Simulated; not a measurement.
# CsSnBr3 (Pm-3m): the dielectric response by several routes, part 2 of 2

How strongly does CsSnBr3 (Pm-3m) screen? Routes: perturbation theory, a sum over states and the RPA step of G0W0.

Linear response on PBE, plane waves, PAW. Known limits of the many-body steps: not at the basis limit; mesh may overstate the screening; no spin-orbit coupling; coarse k mesh.

So far. Step 2 (Response to a homogeneous field): One over ε∞ averages 0.14, under the quarter of exact exchange in PBE0, which by this rule of thumb may open the gap too far. Step 3 (Independent-particle spectrum): The sum gives ε∞ = 7.96 without local fields.

## Step 3: Independent-particle spectrum (continued)

Level of this step: independent-particle optics on PBE, plane waves, PAW.

Independent particles, no local fields, Gaussian width 0.2 eV. The ε₁, xx=yy=zz by photon energy:

```tsv
photon energy (eV)	ε₁, xx=yy=zz
0	7.95
1	7.83
2	6.39
3	3.37
4	2.76
5	1.83
6	2.27
7	3.18
8	0.975
9	1.60
10	0.400
11	0.646
12	0.417
13	1.54
14	0.182
15	-0.713
16	-0.374
17	-0.117
18	0.0537
19	0.211
20	0.244
21	0.330
22	0.361
23	0.505
24	0.488
25	0.541
```

## Step 4: RPA screening from the G0W0 run

Now the one-shot GW correction: screening in the RPA, then the self-energy of the levels asked for.

This step: G0W0 on PBE, plane waves, PAW.

File input.yaml:

```yaml
crystal:
  lattice:
    - [5.7956, 0.0, 0.0]
    - [0.0, 5.7956, 0.0]
    - [0.0, 0.0, 5.7956]
  atoms:
    - { symbol: Cs, position: [0.0, 0.0, 0.0] }
    - { symbol: Sn, position: [0.5, 0.5, 0.5] }
    - { symbol: Br, position: [0.5, 0.0, 0.5] }
    - { symbol: Br, position: [0.5, 0.5, 0.0] }
    - { symbol: Br, position: [0.0, 0.5, 0.5] }
kpoints:
  mp_grid: { grid: [4, 4, 4] }
hamiltonian:
  xc: pbe
scf:
  occupations: { method: fixed }
gw:
  n_empty_bands: 979
  ecut_chi: 170.0
  qp_bands: [v2, c2]
  qp_kpoints: band_edges
  screening: { model: contour_deformation }
```

Started as:

```
$ dft run input.yaml --threads 3 --pin off --max-ram 92160MiB --backend cuda --events-out ev --progress --plain --runs-dir out --devices 1 --max-vram 13GiB  # rebuilt from the run's record
```

Numbers of over 12 decimals in the logs are rounded to 6 here.

Log:

```text
GPUs: using 1 of 1 available (devices: 1).
[...]
GPU FFT provider: cuFFT
GPU libraries: cuBLAS 13.8.2, cuFFT 12.4.0, cuSOLVER 12.3.4
Crystal: 5 atoms, lattice volume = 194.668 Å³
Basis set: ecut = 420 eV, 3791 PW (Γ)
Bands: 27, of which v1, the nominal top of the filled ones, is band 22 counted from 1 (21 counted from 0)
Symmetry: 48 space group operations
[...]
k-points: 10 of 64
[...]
8    23      5.5521    -8.5143    -3.5768   -12.1430  0.7205     5.6042     5.6040  root
     8    24      5.5521    -8.5143    -3.5768   -12.1430  0.7205     5.6042     5.6040  root
     9    21      2.2209   -19.6219     2.5479   -15.8456  0.6868     1.1262     0.9924  root ?
     9    22      4.8930   -18.0466     0.1294   -17.3975  0.7157     4.3315     4.3733  root
     9    23      5.2701    -8.0590    -3.5315   -11.6373  0.7245     5.3171     5.3170  root
     9    24      5.2701    -8.0590    -3.5315   -11.6373  0.7245     5.3171     5.3170  root
[key lines of the parts left out:]
SCF converged after 6 iterations
Free energy (F): -20050.647424 eV
Fermi energy:    4.892954 eV
```

It took 52 s on 1 × NVIDIA H100 80GB HBM3 (shared by 6 runs) with 3 threads of AMD EPYC 7R13 (Zen 3), shared host; peak memory 3.7 GiB; 95 s of CPU time.

Numbers from this step:

| Item | Value |
| --- | --- |
| bands summed | 1001 |
| RPA ε∞ on this mesh (eigenvalues) | 45.42, 45.42, 45.42 |
| plane waves in the screening matrix | 949 |
| G0W0 gap on the mesh | 0.9437 eV |
| k of the valence top | -0.5, -0.5, -0.5 |
| k of the conduction bottom | -0.5, -0.5, -0.5 |
| starting gap on the mesh | 0.3772 eV |
| least direct G0W0 gap on the computed points | 0.9437 eV |

The gap on the mesh goes from 0.38 eV to 0.94 eV, a correction of +0.57 eV. Between the two edge states, bare exchange in place of the xc potential would open the gap by 4.23 eV, and correlation takes back 3.66 eV.

Mean over the mesh in bins of 0.25 1/Å. Table of static inverse dielectric function, diagonal by length of q+G:

length of q+G (Å⁻¹), static inverse dielectric function, diagonal and a bar from the least value:
```
     0.27      0.270 
     0.52      0.340 ###
     0.78      0.420 ######
     1.02      0.491 #########
     1.25      0.549 ############
     1.49      0.611 ##############
     1.74      0.671 #################
     2.00      0.726 ###################
     2.25      0.772 #####################
     2.50      0.810 ######################
     2.75      0.840 ########################
     3.00      0.864 #########################
     3.26      0.886 ##########################
     3.51      0.904 ##########################
     3.75      0.919 ###########################
     4.00      0.933 ############################
     4.25      0.944 ############################
     4.50      0.954 ############################
     4.75      0.962 #############################
     5.00      0.968 #############################
     5.25      0.974 #############################
     5.50      0.979 #############################
     5.75      0.983 ##############################
     6.01      0.986 ##############################
     6.26      0.989 ##############################
     6.51      0.991 ##############################
     6.65      0.992 ##############################
```

## Step 5: The values together

Times are wall times on 1 × NVIDIA H100 80GB HBM3 (shared by 6 runs) with 3 threads of AMD EPYC 7R13 (Zen 3), shared host, good to a factor of about two.

```tsv
method	mesh	ε∞, low	middle	high	mean	time
perturbation theory (local fields and xc kernel)	4×4×4 (response on 512 points)	7.37	7.37	7.37	7.37	23 s
sum over states (no local fields)	4×4×4	7.96	7.96	7.96	7.96	73 s
RPA with local fields, on the GW mesh	4×4×4	45.42	45.42	45.42	45.42	52 s
```

## Step 6: Summary of results

```json
{"perturbation theory (local fields and xc kernel)": "7.37, 7.37, 7.37", "sum over states (no local fields)": "7.96, 7.96, 7.96", "RPA with local fields, on the GW mesh": "45.42, 45.42, 45.42"}
```

**Reading.** Mean Born effective charge: Cs1 1.33, Sn2 5.06, Br3 -2.13 e. The most distinct maxima of the ε₂, xx=yy=zz lie at 2.1, 4.4, 7.3, 9.8 and 13.6 eV, the highest at 2.1 eV. The most distinct maxima of the loss function, xx=yy=zz lie at 12.1 and 18.5 eV, the highest at 18.5 eV. The sum without local fields gives 7.96 in the mean against 7.37 by perturbation theory; local fields lower ε∞ and the xc kernel gives part of it back, though the sum also carries the error of its own mesh. The RPA values on the 4×4×4 mesh average 6.16 times those of perturbation theory (means 45.42 and 7.37). Without the xc kernel RPA should lie a little lower; it lies higher here. Perturbation theory sums its response on a denser mesh of its own, so the coarser sum of the GW run is the likely cause. PBE usually puts the gap too low, which tends to raise ε∞. Ions are clamped, so the lattice part of the static constant is not in these numbers.

[Paths, hosts, dates, memory and timing lines, banners, echoed tables and standing remarks are left out of the program output.]

[Logs are printed without paths, hosts, clocks, repeated set-up lines and the standing remarks that a program may print on its own settings, such as how far it seeks lower states.]

[Runs of the session that timed out or met a known fault of the program may be left out.]

[Cells called generated may have been cut or substituted from an entry of the Crystallography Open Database or the Materials Project.]

[Hosts, paths, dates, database ids (printed as entryN), source tags and the programs' standing remarks are cut or masked in the printed files.]
